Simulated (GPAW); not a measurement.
**K on a Na site in NaTiS2: the K K absorption edge**

What would an atomic-resolution core-loss or X-ray measurement see at and around this defect? System: K on a Na site in NaTiS2.

Method: X-ray absorption from dipole matrix elements to empty bands, plane-wave PAW PBE, in GPAW 26.7.0.

### Step 1. The starting structure

The cell holds 16 atoms: 4 Ti, 8 S, 1 K and 3 Na. Its edges and angles: a = 6.938 Å, b = 6.938 Å, c = 7.944 Å, α = 115.9°, β = 64.1°, γ = 120.0°. It derives from NaTiS2. K on a Na site, neutral, in a 16-site supercell of NaTiS2.

As a file:

```
Ti S K Na
1.0
    -3.46900    6.00848    0.00000
    -3.46900   -6.00848    0.00000
     0.00000    4.00566    6.86000
Ti S K Na
4 8 1 3
Direct
  0.00000 0.00000 0.00000
  0.00000 0.50000 0.00000
  0.50000 0.50000 0.00000
  0.50000 0.00000 0.00000
  0.27400 0.72600 0.17800
  0.27692 0.22836 0.17475
  0.77426 0.23545 0.18289
  0.77699 0.73142 0.17830
  0.72600 0.27400 0.82200
  0.71901 0.76786 0.82185
  0.22637 0.77275 0.81996
  0.22532 0.27443 0.82137
  0.50200 0.50031 0.49461
  0.50000 0.00000 0.50000
  0.00000 0.00000 0.50000
  0.00000 0.50000 0.50000
```

### Step 2. Relaxation

The cell was built by hand, so its atoms are relaxed first: near-edge features follow bond lengths closely.

relax.py

```python
import numpy as np
from ase import Atoms
from ase.parallel import parprint, paropen
from gpaw import GPAW, PW, FermiDirac, Mixer, MixerDif, setup_paths
from ase.optimize import BFGS

atoms = Atoms('Ti4S8KNa3',
    cell=[[-3.469, 6.00848425, 0],
     [-3.469, -6.00848425, 0],
     [0, 4.00565617, 6.86]],
    scaled_positions=[[0, 0, 0],
     [0, 0.5, 0],
     [0.5, 0.5, 0],
     [0.5, 0, 0],
     [0.274, 0.726, 0.178],
     [0.2769184, 0.2283622, 0.1747508],
     [0.7742599, 0.2354498, 0.1828909],
     [0.7769893, 0.7314226, 0.1782957],
     [0.726, 0.274, 0.822],
     [0.7190074, 0.7678589, 0.8218549],
     [0.226375, 0.7727457, 0.8199643],
     [0.2253193, 0.2744348, 0.8213672],
     [0.5020046, 0.5003135, 0.4946117],
     [0.5, 0, 0.5],
     [0, 0, 0.5],
     [0, 0.5, 0.5]],
    pbc=True)
atoms.calc = GPAW(legacy_gpaw=True, mode=PW(400), xc='PBE', setups={},
    kpts={'size': (3, 3, 3), 'gamma': True}, occupations=FermiDirac(0.08),
    charge=0, mixer=Mixer(0.1, 5, 50), maxiter=150,
    convergence={'density': 0.0001}, txt='relax.txt')
steps = []
opt = BFGS(atoms, logfile='-')
opt.attach(lambda: steps.append([atoms.get_potential_energy(), float(np.linalg.norm(atoms.get_forces(), axis=1).max())]))
done = opt.run(fmax=0.06, steps=35)
out = dict(done=bool(done), steps=steps, frac=atoms.get_scaled_positions().tolist())
import json
with paropen('out.json', 'w') as f:
    json.dump(out, f)
```

Launch:

```bash
OMP_NUM_THREADS=1 mpirun -n 4 gpaw python relax.py
```

Numbers of over 12 decimals in the logs are rounded to 6 here.

The program printed:

```text
Input parameters:
  convergence: {density: 0.0001}
  kpts: {gamma: True,
         size: (3, 3, 3)}
  maxiter: 150
  mixer: {backend: pulay,
          beta: 0.1,
          method: separate,
          nmaxold: 5,
          weight: 50}
  mode: {ecut: 400.0,
         name: pw}
  occupations: {fixmagmom: False,
                name: fermi-dirac,
                width: 0.08}
  xc: PBE

Initialize ...

[... PAW data sets ...]
[...]
Forces in eV/Ang:
[...]
14 Na   -0.00261   -0.00359   -0.00495
 15 Na   -0.00009   -0.00372   -0.00122
Step     Time          Energy          fmax
BFGS:    0 22:42:05      -83.061220        3.326269
BFGS:    1 22:42:45      -84.031588        2.613256
BFGS:    2 22:43:34      -85.602571        0.308161
BFGS:    3 22:44:08      -85.616068        0.169828
BFGS:    4 22:44:30      -85.619092        0.143771
BFGS:    5 22:44:58      -85.623165        0.059754
[key lines of the parts left out:]
Converged after 9 iterations.
Dipole moment: (0.112617, 0.552528, 0.330237) |e|*Ang
Free energy:    -85.623165
Fermi level: 6.93288
```

It took 4 min on 4 MPI ranks of Arm Neoverse V2, shared host; peak memory 0.35 GiB; 16 min of CPU time.

In 5 steps the energy fell by 2550 meV (energies extrapolated to zero smearing) and the largest force to 0.060 eV/Å. Atom 5 (S; the text counts from 1, the script from 0) is among those that moved most, by 0.24 Å.

### Step 3. The field without a hole

A plain self-consistent run shows whether there is a gap, which decides the set-up of the core-hole run.

scf.py

```python
import numpy as np
from ase import Atoms
from ase.parallel import parprint, paropen
from gpaw import GPAW, PW, FermiDirac, Mixer, MixerDif, setup_paths
from gpaw.test import gen
setup_paths.insert(0, '.')
gen('K', name='nch1s', xcname='PBE', corehole=(1, 0, 0), write_xml=True)
from gpaw.mpi import world
world.barrier()

atoms = Atoms('Ti4S8KNa3',
    cell=[[-3.469, 6.00848425, 0],
     [-3.469, -6.00848425, 0],
     [0, 4.00565617, 6.86]],
    scaled_positions=[[0.9992375, 0.0009366, 0.9988317],
     [0.0003749, 0.50133, 0.9996427],
     [0.5001992, 0.5004118, 0.9999746],
     [0.5003824, 0.0004923, 0.0001795],
     [0.2623512, 0.7383416, 0.2134579],
     [0.2578907, 0.2329031, 0.2068468],
     [0.7673905, 0.2347046, 0.2080775],
     [0.7678488, 0.7438251, 0.207513],
     [0.7379188, 0.2624523, 0.7866539],
     [0.7404503, 0.7661921, 0.7913673],
     [0.233236, 0.7678318, 0.7918243],
     [0.2335072, 0.2594647, 0.7910935],
     [0.4999889, 0.5009193, 0.4979364],
     [0.5000225, 0.0005477, 0.5000817],
     [0.0001624, 0.0001879, 0.5000491],
     [0.9999327, 0.5000947, 0.5001568]],
    pbc=True)
atoms.calc = calc = GPAW(legacy_gpaw=True, mode=PW(400), xc='PBE', setups={12: 'nch1s'},
    kpts={'size': (4, 4, 3), 'gamma': True}, occupations=FermiDirac(0.05),
    charge=0, mixer=Mixer(0.1, 5, 50), maxiter=150,
    convergence={'density': 0.0001}, txt='scf.txt')
energy = atoms.get_potential_energy() + calc.get_reference_energy()
ef = calc.get_fermi_level()
out = dict(energy=energy, fermi=ef, forces=atoms.get_forces().tolist())
parprint(f'all-electron energy {energy:.4f} eV, Fermi level {ef:.4f} eV')
ev = np.array([[calc.get_eigenvalues(k, s) for k in range(len(calc.get_ibz_k_points()))] for s in range(calc.get_number_of_spins())])
out['homo'], out['lumo'], out['counts'] = ev[ev < ef].max(), ev[ev > ef].min(), sorted(set((ev < ef).sum((0, 2)).tolist()))
out['filled'] = (ev[:, 0] < ef).sum(1).tolist()
import json
with paropen('out.json', 'w') as f:
    json.dump(out, f)
```

Launch:

```bash
OMP_NUM_THREADS=1 mpirun -n 4 gpaw python scf.py
```

The program printed:

```text
Input parameters:
  convergence: {density: 0.0001}
  kpts: {gamma: True,
         size: (4, 4, 3)}
  maxiter: 150
  mixer: {backend: pulay,
          beta: 0.1,
          method: separate,
          nmaxold: 5,
          weight: 50}
  mode: {ecut: 400.0,
         name: pw}
  occupations: {fixmagmom: False,
                name: fermi-dirac,
                width: 0.05}
  setups: {12: nch1s}
  xc: PBE

Initialize ...

[... PAW data sets ...]

Reference energy: -209395.101400  # eV

Spin-paired calculation

[... convergence settings ...]
Symmetries present (total): 1
  [... symmetry matrices ...]

48 k-points: 4 x 4 x 3 Monkhorst-Pack grid + [1/8,1/8,0.000000]
26 k-points in the irreducible part of the Brillouin zone
       k-points in crystal coordinates                weights
   0:     0.00000000    0.00000000    0.00000000          1/48
   1:     0.00000000    0.00000000    0.33333333          2/48
   2:     0.00000000    0.25000000   -0.33333333          2/48
   3:     0.00000000    0.25000000    0.00000000          2/48
   4:     0.00000000    0.25000000    0.33333333          2/48
   5:     0.00000000    0.50000000    0.00000000          1/48
   6:     0.00000000    0.50000000    0.33333333          2/48
   7:     0.25000000   -0.25000000   -0.33333333          2/48
   8:     0.25000000   -0.25000000    0.00000000          2/48
   9:     0.25000000   -0.25000000    0.33333333          2/48
          ...
  25:     0.50000000    0.50000000    0.33333333          2/48

Wave functions: Plane wave expansion
  Cutoff energy: 400.000 eV
  Number of coefficients (min, max): 5182, 5218
  Pulay-stress correction: 0.000000 eV/Ang^3 (de/decut=0.000000)
  Using FFTW library
  Wavefunction extrapolation:
    Improved wavefunction reuse through dual PAW basis

Occupation numbers: Fermi-Dirac:
  width: 0.0500  # eV

Eigensolver
   Davidson(niter=2)

Densities:
  Coarse grid: 35*35*40 grid
  Fine grid: 70*70*80 grid
  Total Charge: 0.000000

Density mixing:
  Method: separate
  Backend: pulay
  Linear mixing parameter: 0.1
  old densities: 5
  Width of damping distribution: 1.1
  Damping of long wavelength oscillations: 50

[... Hamiltonian set-up ...]
Number of atoms: 16
Number of atomic orbitals: 110
Number of bands in calculation: 80
Number of valence electrons: 126
Bands to converge: occupied

... initialized

Initializing position-dependent things.

Density initialized from atomic densities
Creating initial wave functions:
  80 bands from LCAO basis set

                   Ti

               Ti
                 S
                  Ti
          S        S
            Na      Na
             S
              K        Na
               S

         S        STi

            S

Atomic positions and initial magnetic moments

Positions:
   0 Ti    -3.469604    9.999252    6.851985    ( 0.0000,  0.0000,  0.0000)
   1 Ti    -1.740414    0.994244    6.857549    ( 0.0000,  0.0000,  0.0000)
   2 Ti    -3.471120    4.004277    6.859826    ( 0.0000,  0.0000,  0.0000)
   3 Ti    -1.737534    3.004301    0.001231    ( 0.0000,  0.0000,  0.0000)
   4 S     -3.471403   -2.004942    1.464321    ( 0.0000,  0.0000,  0.0000)
   5 S     -1.702564    0.978695    1.418969    ( 0.0000,  0.0000,  0.0000)
   6 S     -3.476268    4.034122    1.427412    ( 0.0000,  0.0000,  0.0000)
[...]
13 Na    -1.736478    5.004242    3.430560    ( 0.0000,  0.0000,  0.0000)
  14 Na    -0.001215    2.002872    3.430337    ( 0.0000,  0.0000,  0.0000)
  15 Na    -5.203595    5.006725    3.431076    ( 0.0000,  0.0000,  0.0000)

Unit cell:
           periodic     x           y           z      points  spacing
  1. axis:    yes   -3.469000    6.008484    0.000000    35     0.1648
  2. axis:    yes   -3.469000   -6.008484    0.000000    35     0.1648
  3. axis:    yes    0.000000    4.005656    6.860000    40     0.1715

  Lengths:   6.938000   6.938000   7.943858
  Angles:  115.892853  64.107147 120.000000

Effective grid spacing dv^(1/3) = 0.1800

iter:   1   -87.847396
iter:   2   -86.775585   -1.01  -1.22
iter:   3   -85.601563   -1.22  -1.31
iter:   4   -85.550744   -2.33  -1.54
iter:   5   -85.536800   -2.17  -1.56
iter:   6   -85.591957c  -1.98  -1.70
iter:   7   -85.541468c  -2.73  -1.97
iter:   8   -85.542464c  -3.37  -2.65
iter:   9   -85.541685c  -4.49  -2.76
iter:  10   -85.541085c  -5.01  -2.81
iter:  11   -85.540524c  -4.19  -2.88
iter:  12   -85.540469c  -5.13  -3.40
iter:  13   -85.540464c  -5.54  -3.47
iter:  14   -85.540477c  -6.23  -3.56
iter:  15   -85.540458c  -6.13  -3.67
iter:  16   -85.540477c  -6.31  -3.94
iter:  17   -85.540476c  -7.21  -4.28c
iter:  18   -85.540472c  -7.94c -4.35c

Converged after 18 iterations.

Dipole moment: (0.112814, 0.552435, 0.329901) |e|*Ang

Energy contributions relative to reference atoms: (reference = -209395.101400)

Kinetic:       +108.752248
Potential:     -105.154687
External:        +0.000000
XC:             -88.929789
Entropy (-ST):   -0.091739
Local:           -0.162375
SIC:             +0.000000
--------------------------
Free energy:    -85.586342
Extrapolated:   -85.540472

Showing only first 2 kpts
 Kpt  Band  Eigenvalues  Occupancy
  0    61      6.10385    2.00000
  0    62      6.10751    2.00000
  0    63      6.15999    2.00000
  0    64      6.92004    0.54229

  1    61      6.28445    1.99998
  1    62      6.31663    1.99997
  1    63      6.32029    1.99997
  1    64      6.97206    0.23232

Fermi level: 6.87060

No gap
No difference between direct/indirect transitions

Forces in eV/Ang:
  0 Ti   -0.01059    0.02441   -0.00699
  1 Ti    0.01140    0.01134    0.00325
  2 Ti    0.00018   -0.01514   -0.01546
  3 Ti    0.00427   -0.01360   -0.01342
  4 S     0.00142   -0.00299    0.01584
  5 S     0.00244   -0.00515   -0.00173
  6 S     0.01688    0.00541   -0.03752
[...]
13 Na   -0.00829   -0.00898   -0.00107
 14 Na   -0.00259   -0.00362   -0.00479
 15 Na   -0.00008   -0.00386   -0.00128
Scalar-relativistic atomic PBE calculation for K (Potassium, Z=19)
Core hole in 1s state (1s occupation: 2.0)
600 radial gridpoints.
|------------------------------------------------|
|------------------------------------------------|
[... the atom generator's iteration count ...]

Energy contributions:
-------------------------
Kinetic:     +605.575744
XC:           -33.353632
Potential:  -1174.258832
-------------------------
Total:       -602.036720

state      eigenvalue         ekin         rmax
-----------------------------------------------
1s^2.0 :  -129.417635   174.301205        0.053
2s^2.0 :   -12.985900    28.555415        0.318
2p^6.0 :   -10.294302    27.498621        0.263
3s^2.0 :    -1.298661     5.113116        1.077
3p^6.0 :    -0.691375     4.047189        1.156
4s^1.0 :    -0.085214     0.361410        4.167
-----------------------------------------------
(units: Bohr and Hartree)

Generating PAW setup
Kinetic energy of the core from tauc = 573.024806
Cutoffs:
rc(s)=2.120
rc(p)=2.090
rc(d)=1.770
rc(vbar)=2.070
rc(comp)=2.090
rc(nct)=2.120

Kinetic energy of the core states: 570.704967
Charge: 0.0
Core electrons: 10.0
Valence electrons: 9.0
Pseudo-core charge: 0.000515
Shape function alpha=2.289
Pseudo-electron charge 7.285599
state    eigenvalue         norm
--------------------------------
3s(2) :    -1.298661     0.973389
4s(1) :    -0.085214     0.996539
3p(6) :    -0.691375     0.723628
*p    :     0.308625
*d    :     0.000000
--------------------------------

Diagonalizing with gridspacing h=0.050

state   all-electron     PAW
-------------------------------
3s:      -1.298661    -1.299239
3p:      -0.691375    -0.692667
*d:                    0.007875
*f:                    0.052153
-------------------------------
all-electron energy -209480.6419 eV, Fermi level 6.8706 eV
```

Run time: 1.7 min. Hardware: 4 MPI ranks; peak memory 0.37 GiB.

The mesh shows no gap, so the system is treated as a metal and the core electron is put at the Fermi level (neutral cell).

### Step 4. Cell without a hole, the energy reference

The photon energy needs a difference of total energies, so the cell and mesh of the coming hole run are first run without a hole.

scf.py, as its differences from that of step 3:

```diff
@@ -32,3 +32,3 @@
 atoms.calc = calc = GPAW(legacy_gpaw=True, mode=PW(400), xc='PBE', setups={12: 'nch1s'},
-    kpts={'size': (4, 4, 3), 'gamma': True}, occupations=FermiDirac(0.05),
+    kpts={'size': (3, 3, 2), 'gamma': True}, occupations=FermiDirac(0.1),
     charge=0, mixer=Mixer(0.1, 5, 50), maxiter=150,
```

The program printed:

```text
Input parameters:
  convergence: {density: 0.0001}
  kpts: {gamma: True,
         size: (3, 3, 2)}
  maxiter: 150
  mixer: {backend: pulay,
          beta: 0.1,
          method: separate,
          nmaxold: 5,
          weight: 50}
  mode: {ecut: 400.0,
         name: pw}
  occupations: {fixmagmom: False,
                name: fermi-dirac,
                width: 0.1}
  setups: {12: nch1s}
  xc: PBE

Initialize ...

[...]
3s(2) :    -1.298661     0.973389
4s(1) :    -0.085214     0.996539
3p(6) :    -0.691375     0.723628
*p    :     0.308625
*d    :     0.000000
--------------------------------

Diagonalizing with gridspacing h=0.050

state   all-electron     PAW
-------------------------------
3s:      -1.298661    -1.299239
3p:      -0.691375    -0.692667
*d:                    0.007875
*f:                    0.052153
-------------------------------
all-electron energy -209480.6167 eV, Fermi level 6.9184 eV
[key lines of the parts left out:]
Converged after 18 iterations.
Dipole moment: (0.112702, 0.552427, 0.330042) |e|*Ang
Free energy:    -85.689913
Fermi level: 6.91838
```

It took 43 s on 4 MPI ranks; peak memory 0.27 GiB; 2.9 min of CPU time.

Reference energy: -209480.617 eV with the cores included.

(Part 1 of 3 ends here.)

[Banner, clock and machine lines of the logs are left out without a mark of their own.]

[Logs are printed without paths, hosts, clocks, repeated set-up lines and the standing remarks that a program may print on its own settings, such as how far it seeks lower states.]

[Hosts, paths, dates, database ids (printed as entryN), source tags and the programs' standing remarks are cut or masked in the printed files.]

[Lists of maxima count a maximum above −3 eV only where it reaches 4 % of the highest in the window and stands out from its surroundings by 2 % of it (1.5 % where it reaches 55 %); shoulders and weaker maxima are passed over, and of the rest the first, up to two pre-edge ones and the few strongest are named.]
